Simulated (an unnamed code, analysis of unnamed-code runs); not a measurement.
# F adatom (hollow) on monolayer PtSe2

What does the F adatom (hollow) do on monolayer PtSe2: height, moment, energy and levels? Model: a cell of 27 host atoms with 1 F put in.

Main program and level: unnamed code; plane-wave PAW DFT, PBEsol; supercells relaxed in a periodic cell with vacuum, the primitive cell and the final single points with the Coulomb interaction cut along the normal.

Report form: the programs' logs are mostly left out.

The database entry behind the starting cell has ideal inner coordinates that were not refined, so it need not match the best structure at ambient conditions.

**1. The starting structure**

The cell holds 28 atoms: 9 Pt, 18 Se and 1 F. Cell: a = 11.104 Å, b = 11.104 Å, c = 37.000 Å, α = 90.0°, β = 90.0°, γ = 120.0°. It derives from PtSe2 (PtSe2 monolayer (from P-3m1)), repeated 3×3×1. Vacuum lies along c. Nearest the centre at fractional (0.778, 0.556, 0.568): F28 at 0.00 Å, Se8 at 2.45 Å, Se26 at 2.45 Å, Se23 at 2.45 Å, Pt22 at 2.50 Å, Se27 at 4.36 Å, Se24 at 4.36 Å, Se15 at 4.36 Å.

Coordinates:

```xyz
28
Lattice="11.1039 0.0000 0.0000 -5.5520 9.6163 0.0000 0.0000 0.0000 37.0000" Properties=species:S:1:pos:R:3
Pt    0.0000    2.1369   18.5000
Se    0.0000    0.0000   19.7950
Se    1.8507    1.0685   17.2050
Pt   -1.8507    5.3424   18.5000
Se   -1.8507    3.2054   19.7950
Se    0.0000    4.2739   17.2050
Pt   -3.7013    8.5478   18.5000
Se   -3.7013    6.4108   19.7950
Se   -1.8507    7.4793   17.2050
Pt    3.7013    2.1369   18.5000
Se    3.7013    0.0000   19.7950
Se    5.5520    1.0685   17.2050
Pt    1.8507    5.3424   18.5000
Se    1.8507    3.2054   19.7950
Se    3.7013    4.2739   17.2050
Pt    0.0000    8.5478   18.5000
Se    0.0000    6.4108   19.7950
Se    1.8507    7.4793   17.2050
Pt    7.4026    2.1369   18.5000
Se    7.4026    0.0000   19.7950
Se    9.2533    1.0685   17.2050
Pt    5.5520    5.3424   18.5000
Se    5.5520    3.2054   19.7950
Se    7.4026    4.2739   17.2050
Pt    3.7013    8.5478   18.5000
Se    3.7013    6.4108   19.7950
Se    5.5520    7.4793   17.2050
F     5.5520    5.3424   21.0005
```

The cell's shortest repeat is 11.1 Å.

**2. The perfect sheet**

One layer is cut from the bulk crystal and relaxed, atoms and in-plane cell, with the Coulomb interaction cut along the normal so that the layer doesn't feel its images.

File cell/input.yaml:

```yaml
crystal:
  lattice:
    - [3.724, 0.0, 0.0]
    - [-1.862, 3.225079, 0.0]
    - [0.0, 0.0, 26.531]
  atoms:
    - { symbol: Pt, position: [0.3333333, 0.6666667, 0.5] }
    - { symbol: Se, position: [0.0, 0.0, 0.5476989] }
    - { symbol: Se, position: [0.6666667, 0.3333333, 0.4523011] }
  periodic: [true, true, false]
basis:
  ecutwfc: 420
  xc_grid: 2
hamiltonian:
  xc: pbesol
kpoints:
  mp_grid: { grid: [10, 10, 1] }
scf:
  occupations: { method: fermi_dirac, width: 0.02 }
  max_iter: 80
relax:
  f_tol: 0.005
  max_steps: 60
  cell: {}
output:
  forces: true
checkpoint:
  write: "../cell.run"
  compress: false
  write_wavefunctions: false
  write_every: 100000
```

Run with:

```
dft run input.yaml --threads 4 --pin off --max-ram 15073MiB --backend cpu --events-out ev --progress --plain --runs-dir out
```

It took 8.1 s on 4 threads of Arm Neoverse V2, shared host; peak memory 0.69 GiB.

The in-plane vectors went from 3.724 and 3.724 Å, as in the bulk, to 3.701 and 3.701 Å; the layer is 2.59 Å thick between its outer atoms.

**3. Does the sheet stay flat and symmetric?**

The defect-free supercell is relaxed from atoms displaced by 0.08 Å at random. A buckling or a charge-density wave of the sheet itself would otherwise be counted to the defect.

File pristine.relax/input.yaml:

```yaml
crystal:
  lattice:
    - [11.1039046446, 0.0, 0.0]
    - [-5.5519523223, 9.6162635034, 0.0]
    - [0.0, 0.0, 15.0]
  atoms:
    - { symbol: Pt, position: [0.1111111111, 0.2222222222, 0.5] }
    - { symbol: Se, position: [0.0, 0.0, 0.5863311488] }
    - { symbol: Se, position: [0.2222222222, 0.1111111111, 0.4136688512] }
    - { symbol: Pt, position: [0.1111111111, 0.5555555556, 0.5] }
[... 17 atom lines left out ...]
    - { symbol: Pt, position: [0.7777777778, 0.5555555556, 0.5] }
    - { symbol: Se, position: [0.6666666667, 0.3333333333, 0.5863311488] }
    - { symbol: Se, position: [0.8888888889, 0.4444444444, 0.4136688512] }
    - { symbol: Pt, position: [0.7777777778, 0.8888888889, 0.5] }
    - { symbol: Se, position: [0.6666666667, 0.6666666667, 0.5863311488] }
    - { symbol: Se, position: [0.8888888889, 0.7777777778, 0.4136688512] }
basis:
  ecutwfc: 420
  xc_grid: 2
hamiltonian:
  xc: pbesol
kpoints:
  mp_grid: { grid: [2, 2, 1] }
scf:
  occupations: { method: fermi_dirac, width: 0.01 }
  max_iter: 80
output:
  forces: true
relax:
  f_tol: 0.015
  max_steps: 100
  random_displacement: { amplitude: 0.08, seed: 4487 }
```

It took 1.8 min on 4 threads; peak memory 6.5 GiB.

A first try of the k-points missed the dense mesh's energy by 35 meV an atom, so the mesh was refined. At a 2×2×1 Γ-centred mesh the symmetric supercell lies within 1 meV an atom of the primitive cell's dense mesh.

It returns to the energy of the symmetric cell, so the symmetric sheet is kept as the host.

**4. Band edges against the vacuum level**

With the interaction cut along the normal, the potential far from the sheet is the zero of energy, so band edges and defect states of different cells share one scale, as long as a cell has no dipole along the normal.

File host/input.yaml:

```yaml
crystal:
  lattice:
    - [3.7013015482, 0.0, 0.0]
    - [-1.8506507741, 3.2054211678, 0.0]
    - [0.0, 0.0, 37.0]
  atoms:
    - { symbol: Pt, position: [0.3333333333, 0.6666666667, 0.5] }
    - { symbol: Se, position: [0.0, 0.0, 0.5349991144] }
    - { symbol: Se, position: [0.6666666667, 0.3333333333, 0.4650008856] }
  periodic: [true, true, false]
basis:
  ecutwfc: 420
  xc_grid: 2
hamiltonian:
  xc: pbesol
kpoints:
  mp_grid: { grid: [6, 6, 1] }
  band_path: { path: [VBM, CBM], npoints: 1 }
scf:
  occupations: { method: fixed }
  max_iter: 80
output:
  forces: true
  eigenvalues: true
  write_potential: true
  volumetric_format: npy
```

Wall time 5.7 s (4 threads); peak memory 0.74 GiB.

The band edges were searched for over the zone, on the density of this mesh. The valence top lies 5.74 eV and the conduction bottom 4.35 eV below the vacuum level: a gap of 1.39 eV.

**5. Relaxing the neutral defect**

Atoms start from random displacements, so no symmetry is imposed. The relaxation runs in a plain periodic cell, 22 Å high against 37 Å with the cut-off, with 19 Å between the perfect sheet and its image; that is cheaper, but a defect with a dipole feels the field of its images there. The electron count is odd, and the moment is held at 1 μB.

File q0_M1.relax_smeared/input.yaml:

```yaml
crystal:
  lattice:
    - [11.10390464, 0.0, 0.0]
    - [-5.55195232, 9.6162635, 0.0]
    - [0.0, 0.0, 22.0]
  atoms:
    - { symbol: Pt, position: [0.11111111, 0.22222222, 0.5] }
    - { symbol: Se, position: [0.0, 0.0, 0.55886215] }
    - { symbol: Se, position: [0.22222222, 0.11111111, 0.44113785] }
    - { symbol: Pt, position: [0.11111111, 0.55555556, 0.5] }
    - { symbol: Se, position: [0.0, 0.33333333, 0.55886215] }
    - { symbol: Se, position: [0.22222222, 0.44444444, 0.44113785] }
    - { symbol: Pt, position: [0.11111111, 0.88888889, 0.5] }
    - { symbol: Se, position: [0.0, 0.66666667, 0.55886215] }
[... 16 atom lines left out ...]
    - { symbol: Pt, position: [0.77777778, 0.88888889, 0.5] }
    - { symbol: Se, position: [0.66666667, 0.66666667, 0.55886215] }
    - { symbol: Se, position: [0.88888889, 0.77777778, 0.44113785] }
    - { symbol: F, position: [0.777778, 0.555556, 0.61365895] }
basis:
  ecutwfc: 420
  xc_grid: 2
hamiltonian:
  xc: pbesol
kpoints:
  mp_grid: { grid: [2, 2, 1] }
magnetization:
  spin_polarized: true
  initial_magnetization: 1
  spin_locking: { lock_magnetization: hard }
scf:
  occupations: { method: fermi_dirac, width: 0.01 }
  max_iter: 80
output:
  forces: true
relax:
  f_tol: 0.02
  max_steps: 80
  random_displacement: { amplitude: 0.05, seed: 4437 }
```

It took 19 min on 4 threads; peak memory 11 GiB; 75 min of CPU time.

In the next tables energies count from the displaced start, and moves from the positions in the input.

The steps of the relaxation:

```tsv
step	energy less that of the first step (eV)	largest force component (eV/Å)
1	0.0000	1.2910
2	-0.4982	0.3421
3	-0.6191	0.3587
4	-0.7108	0.3733
5	-0.8160	0.4634
6	-0.9576	0.6067
7	-1.0968	0.3858
8	-1.2016	0.2569
9	-1.2624	0.1790
10	-1.3055	0.1808
11	-1.3404	0.0749
12	-1.3462	0.0191
13	-1.3462	0.0191
14	-1.3464	0.0148
```

The atoms that moved most (Å, from the sites as typed, ahead of the random displacement, the mean shift of all atoms taken out):

```tsv
atom	dx	dy	dz	length
F28	-0.590	1.725	0.258	1.841
Se6	-0.060	-0.111	-0.111	0.168
Se26	0.130	0.000	0.083	0.154
Se17	0.009	-0.090	-0.037	0.098
Se18	0.042	-0.083	0.026	0.096
Pt4	0.015	-0.075	-0.059	0.096
Pt13	-0.018	-0.088	-0.033	0.096
Se8	0.066	-0.069	-0.007	0.096
```

The relaxed structure:

```xyz
28
Lattice="11.1039 0.0000 0.0000 -5.5520 9.6163 0.0000 0.0000 0.0000 22.0000" Properties=species:S:1:pos:R:3
Pt    0.0190    2.0748   10.9503
Se    0.0487   -0.0205   12.2972
Se    1.8942    1.0034    9.6961
Pt   -1.8259    5.2700   10.9499
Se   -1.8159    3.1455   12.2630
Se   -0.0498    4.1651    9.6022
Pt   -3.6579    8.4939   11.0118
Se   -3.6252    6.3448   12.2968
Se   -1.8174    7.4301    9.6964
Pt    3.7300    2.0820   11.0053
Se    3.7421   -0.0562   12.2988
Se    5.5760    1.0030    9.7123
Pt    1.8422    5.2568   10.9751
Se    1.8529    3.1452   12.2685
Se    3.7282    4.2397    9.7392
Pt    0.0351    8.4807   11.0046
Se    0.0187    6.3233   12.2666
Se    1.9021    7.3988    9.7392
Pt    7.4260    2.0710   10.9953
Se    7.4309   -0.0591   12.3061
Se    9.2615    0.9792    9.6952
Pt    5.5931    5.2969   11.0403
Se    5.5845    3.1399   12.3078
Se    7.3973    4.2066    9.6957
Pt    3.7512    8.4865   11.0384
Se    3.8415    6.4131   12.3860
Se    5.5958    7.4240    9.7309
F     4.9719    7.0700   13.7666
```

With the common shift of the atoms taken out, the largest displacement is 1.84 Å, and the sheet with its defect is 1.57 Å thicker than the perfect one.

The adatom ends 1.38 Å above the sheet's highest atom, with Se26 at 1.90 Å, Se2 at 2.99 Å, Se8 at 3.00 Å and Pt25 at 3.31 Å nearest.

**6. Energies and states on the vacuum scale**

Single points with the cut-off give energies without the images along the normal, and levels against the vacuum; the images in the plane remain.

The cell differs from the one that the last finished run ended in (c 22.000 → 37.000 Å).

File q0_M1.point.pbesol/input.yaml:

```yaml
crystal:
  lattice:
    - [11.10390464, 0.0, 0.0]
    - [-5.55195232, 9.6162635, 0.0]
    - [0.0, 0.0, 37.0]
  atoms:
    - { symbol: Pt, position: [0.10958661, 0.2157555, 0.49865661] }
    - { symbol: Se, position: [0.00331926, -0.0021352, 0.53506073] }
[... 5 atom lines left out ...]
    - { symbol: Se, position: [0.00342297, 0.65979849, 0.53504888] }
[... 13 atom lines left out ...]
    - { symbol: Pt, position: [0.77911758, 0.5508281, 0.50108902] }
    - { symbol: Se, position: [0.66618456, 0.32651461, 0.53534558] }
[... 2 atom lines left out ...]
    - { symbol: Se, position: [0.67941197, 0.66690407, 0.53745862] }
    - { symbol: Se, position: [0.88996717, 0.77202957, 0.46569981] }
    - { symbol: F, position: [0.81536428, 0.73521338, 0.574772] }
  periodic: [true, true, false]
basis:
  ecutwfc: 420
  xc_grid: 2
hamiltonian:
  xc: pbesol
kpoints:
  mp_grid: { grid: [2, 2, 1] }
magnetization:
  spin_polarized: true
  initial_magnetization: 1
  spin_locking: { lock_magnetization: hard }
scf:
  occupations: { method: fermi_dirac, width: 0.01 }
  max_iter: 80
output:
  forces: true
  eigenvalues: true
  eigenstates: { localisation: true }
  populations: true
  band_densities: [{ bands: [v1, v1] }, { bands: [c1, c1] }]
  write_density: true
  write_potential: true
  volumetric_format: npy
checkpoint:
  write: "../q0_M1.point.pbesol.run"
  compress: false
  write_wavefunctions: false
  write_every: 100000
```

Run time: 6.3 min. Hardware: 4 threads; peak memory 11 GiB.

With the cut-off the largest force on the relaxed structure is 0.029 eV/Å, so the structure stays at rest.

States next to the filling edge at the first k-point, on the run's own zero (eigenstates.tsv). The participation number counts the atoms that a state is spread over, of 28; bands count from 0.

```tsv
spin	band	energy (eV)	occupation	participation	largest share on	share
down	222	-6.438	1.00	17.8	Se27	0.12
down	223	-6.389	1.00	20.5	Se15	0.09
down	224	-6.372	1.00	19.1	Se23	0.07
down	225	-6.330	1.00	16.3	Se6	0.12
down	226	-5.992	1.00	23.6	Se26	0.06
down	227	-5.900	1.00	21.8	Se5	0.06
down	228	-5.342	0.00	8.0	Se6	0.26
down	229	-4.055	0.00	13.5	Pt19	0.14
down	230	-4.042	0.00	15.2	Se27	0.13
down	231	-4.037	0.00	21.6	Se3	0.07
down	232	-4.022	0.00	10.2	Se12	0.20
up	223	-6.401	1.00	20.8	Se15	0.09
up	224	-6.383	1.00	19.2	Se23	0.08
up	225	-6.363	1.00	17.2	Se8	0.10
up	226	-6.053	1.00	23.2	Se26	0.08
up	227	-5.916	1.00	21.7	Se5	0.06
up	228	-5.621	1.00	10.2	Se6	0.23
up	229	-4.062	0.00	13.0	Se20	0.14
up	230	-4.061	0.00	14.4	Se27	0.14
up	231	-4.049	0.00	22.1	Pt10	0.06
up	232	-4.038	0.00	15.0	Se5	0.14
up	233	-4.026	0.00	10.7	Se12	0.20
```

Under PBEsol at the first k-point of a 2×2×1 Γ-centred mesh, the highest filled state is spin up, spread over 10 of 28 atoms, and the lowest empty one, 0.28 eV above it, is spin down, spread over 8 of 28 atoms.

Löwdin populations of the atoms near the centre, and their excess over far atoms of the same element, which can also hold differences between inequivalent host sites (the log counts sites from 0):

```tsv
atom	distance from the centre (Å)	electrons	excess
F28	1.84	7.467	-
Se26	2.31	15.669	-0.497
Pt22	2.46	17.454	0.003
Se8	2.48	16.108	-0.059
Se23	2.50	16.161	-0.005
Se27	4.31	16.169	0.002
Se15	4.32	16.182	0.015
Se24	4.38	16.163	-0.003
```

The largest moments in the atoms' spheres: Se6 0.20, Pt13 0.11, F28 0.09, Se26 0.05, Se17 0.02, Se14 0.02 μB.

Spin density in the cb plane at fractional x = 0.778, through the centre, with atoms of Pt and F within 0.45 Å of it.

Ten even steps from '0' (0.00 e/Å³) to '9' (0.23 e/Å³), each cell a mean:
```
00000000000000000000000000000000000000000000
00000000000000000000000000000000000000000000
00000000000000000000000000000000000000000000
00000000000000000000000000000000000000000000
00000000000000000000000000000000000000000000
00000000000000000000001000000000000000000000
00000000000000000000019400000000000000000000
00000000000000000000002100000000000000000000
00000000000000000000000000000000000000000000
00000000000000000000000000000000000000000000
00000000000000000000000000000000000000000000
00000000000000000000000000000000000000000000
00000000000000000000000000000000000000000000
00000000000000000000000000000000000000000000
00000000000000000000000000000000000000000000
00000000000000000000000000000000000000000000
00000000000000000000000000000000000000000000
00000000000000000000000000000000000000000000
00000000000000000000000000000000000000000000
00000000000000000000000000000000000000000000
00000000000000000000000000000000000000000000
00000000000000000000000000000000000000000000
00000000000000000000000000000000000000000000
00000000000000000000000000000000000000000000
```
Columns run along c (16.0 Å, from fractional 0.35 to 0.78 of the cell), rows up along b (11.1 Å). Atoms in or near the plane, at fractional coordinates: Pt at (0.50, 0.22), Pt at (0.50, 0.55), Pt at (0.50, 0.88), F at (0.57, 0.74).

Electrostatic potential energy in the cb plane at fractional x = 0.778, through the centre, with atoms of Pt and F within 0.45 Å of it. With pseudopotentials it is smooth inside the atoms' cores, unlike the true potential.

Ten even steps from '0' (-47 eV) to '9' (1 eV), each cell a mean:
```
99999999999887656789999999999999999999999999
99999999999983000489999999999999999999999999
99999999999971000179999999999999999999999999
99999999999973000279999999999999999999999999
99999999999987434788999999999999999999999999
99999999998888888877885689999999999999999999
99999999998778998765650169999999999999999999
99999999998888888876774489999999999999999999
99999999999987656788899999999999999999999999
99999999999983000379999999999999999999999999
99999999999971000179999999999999999999999999
99999999999973000279999999999999999999999999
99999999999987534789999999999999999999999999
99999999998888888888899999999999999999999999
99999999998778999877899999999999999999999999
99999999998888888888899999999999999999999999
99999999999887556889999999999999999999999999
99999999999973000489999999999999999999999999
99999999999960000179999999999999999999999999
99999999999972000389999999999999999999999999
99999999999986435789999999999999999999999999
99999999998888888888899999999999999999999999
99999999998778999877899999999999999999999999
99999999998788888888899999999999999999999999
```
Columns run along c (16.0 Å, from fractional 0.35 to 0.78 of the cell; values clipped at the 3rd and 97th percentile), rows up along b (11.1 Å). Atoms in or near the plane, at fractional coordinates: Pt at (0.50, 0.22), Pt at (0.50, 0.55), Pt at (0.50, 0.88), F at (0.57, 0.74).

Valence density in the cb plane at fractional x = 0.778, through the centre, with atoms of Pt and F within 0.45 Å of it. It is the smooth field of the valence electrons, not physical close to the nuclei.

Values in units of 1e0 e/Å³, 13 rows by 16 columns, each cell a mean:
```
0.0 0.0 0.0 0.1 0.4 2.7 0.8 0.1 0.0 0.0 0.0 0.0 0.0 0.0 0.0 0.0
0.0 0.0 0.0 0.0 0.8 8.5 2.4 0.1 0.0 0.0 0.0 0.0 0.0 0.0 0.0 0.0
0.0 0.0 0.0 0.1 0.3 1.7 0.6 0.2 0.4 0.0 0.0 0.0 0.0 0.0 0.0 0.0
0.0 0.0 0.0 0.1 0.3 0.2 0.4 0.8 3.5 0.2 0.0 0.0 0.0 0.0 0.0 0.0
0.0 0.0 0.0 0.1 0.3 1.1 0.5 0.3 0.6 0.0 0.0 0.0 0.0 0.0 0.0 0.0
0.0 0.0 0.0 0.0 0.8 8.0 2.3 0.1 0.0 0.0 0.0 0.0 0.0 0.0 0.0 0.0
0.0 0.0 0.0 0.1 0.5 3.8 1.1 0.1 0.0 0.0 0.0 0.0 0.0 0.0 0.0 0.0
0.0 0.0 0.0 0.2 0.4 0.3 0.3 0.2 0.0 0.0 0.0 0.0 0.0 0.0 0.0 0.0
0.0 0.0 0.0 0.1 0.3 0.4 0.3 0.2 0.0 0.0 0.0 0.0 0.0 0.0 0.0 0.0
0.0 0.0 0.0 0.0 0.7 5.5 1.3 0.1 0.0 0.0 0.0 0.0 0.0 0.0 0.0 0.0
0.0 0.0 0.0 0.0 0.8 6.8 1.6 0.1 0.0 0.0 0.0 0.0 0.0 0.0 0.0 0.0
0.0 0.0 0.0 0.1 0.3 0.6 0.4 0.1 0.0 0.0 0.0 0.0 0.0 0.0 0.0 0.0
0.0 0.0 0.0 0.2 0.4 0.2 0.3 0.2 0.0 0.0 0.0 0.0 0.0 0.0 0.0 0.0
```
Columns run along c (16.0 Å, from fractional 0.35 to 0.78 of the cell), rows up along b (11.1 Å). Atoms in or near the plane, at fractional coordinates: Pt at (0.50, 0.22), Pt at (0.50, 0.55), Pt at (0.50, 0.88), F at (0.57, 0.74).

Formation energy from total energies, with F (F2 molecule) as references:

```tsv
total moment (μB)	formation energy (eV)
1	-1.21
```

**7. Results**

| Quantity | Value |
| --- | --- |
| valence top of the perfect sheet below vacuum | 5.74 eV |
| gap of the perfect sheet (PBEsol) | 1.39 eV |
| largest displacement, common shift taken out | 1.84 Å |
| height of the adatom over the sheet's highest atom | 1.38 Å |
| shortest bond of the adatom | Se 1.90 Å |
| formation energy, elements as references (PBEsol) | -1.21 eV |
| moment of the lowest state among those obtained | 1 μB |

In words: Under PBEsol the neutral adatom costs -1.21 eV against the perfect sheet and the elements' reference phases, so it is downhill from them, with the moment held at 1 μB, the only one obtained. What this leaves open: the images lie 11.1 Å apart in the plane; semilocal functionals make the gap too small and spread bound carriers; Kohn–Sham levels are not transition levels, and excitons, strong in sheets, are left out; spin–orbit coupling, which matters for the heavy atoms here, is left out; the binding of the gas molecule that sets a chemical potential is uncorrected; a free-standing sheet, no substrate.

[Logs are printed without paths, hosts, clocks, repeated set-up lines and the standing remarks that a program may print on its own settings, such as how far it seeks lower states.]

[Hosts, paths, dates, database ids (printed as entryN), source tags and the programs' standing remarks are cut or masked in the printed files.]

[Maps of the electrostatic potential energy from the unnamed code leave out the sawtooth potential of an applied field or a dipole correction, so their vacuum need not be flat.]
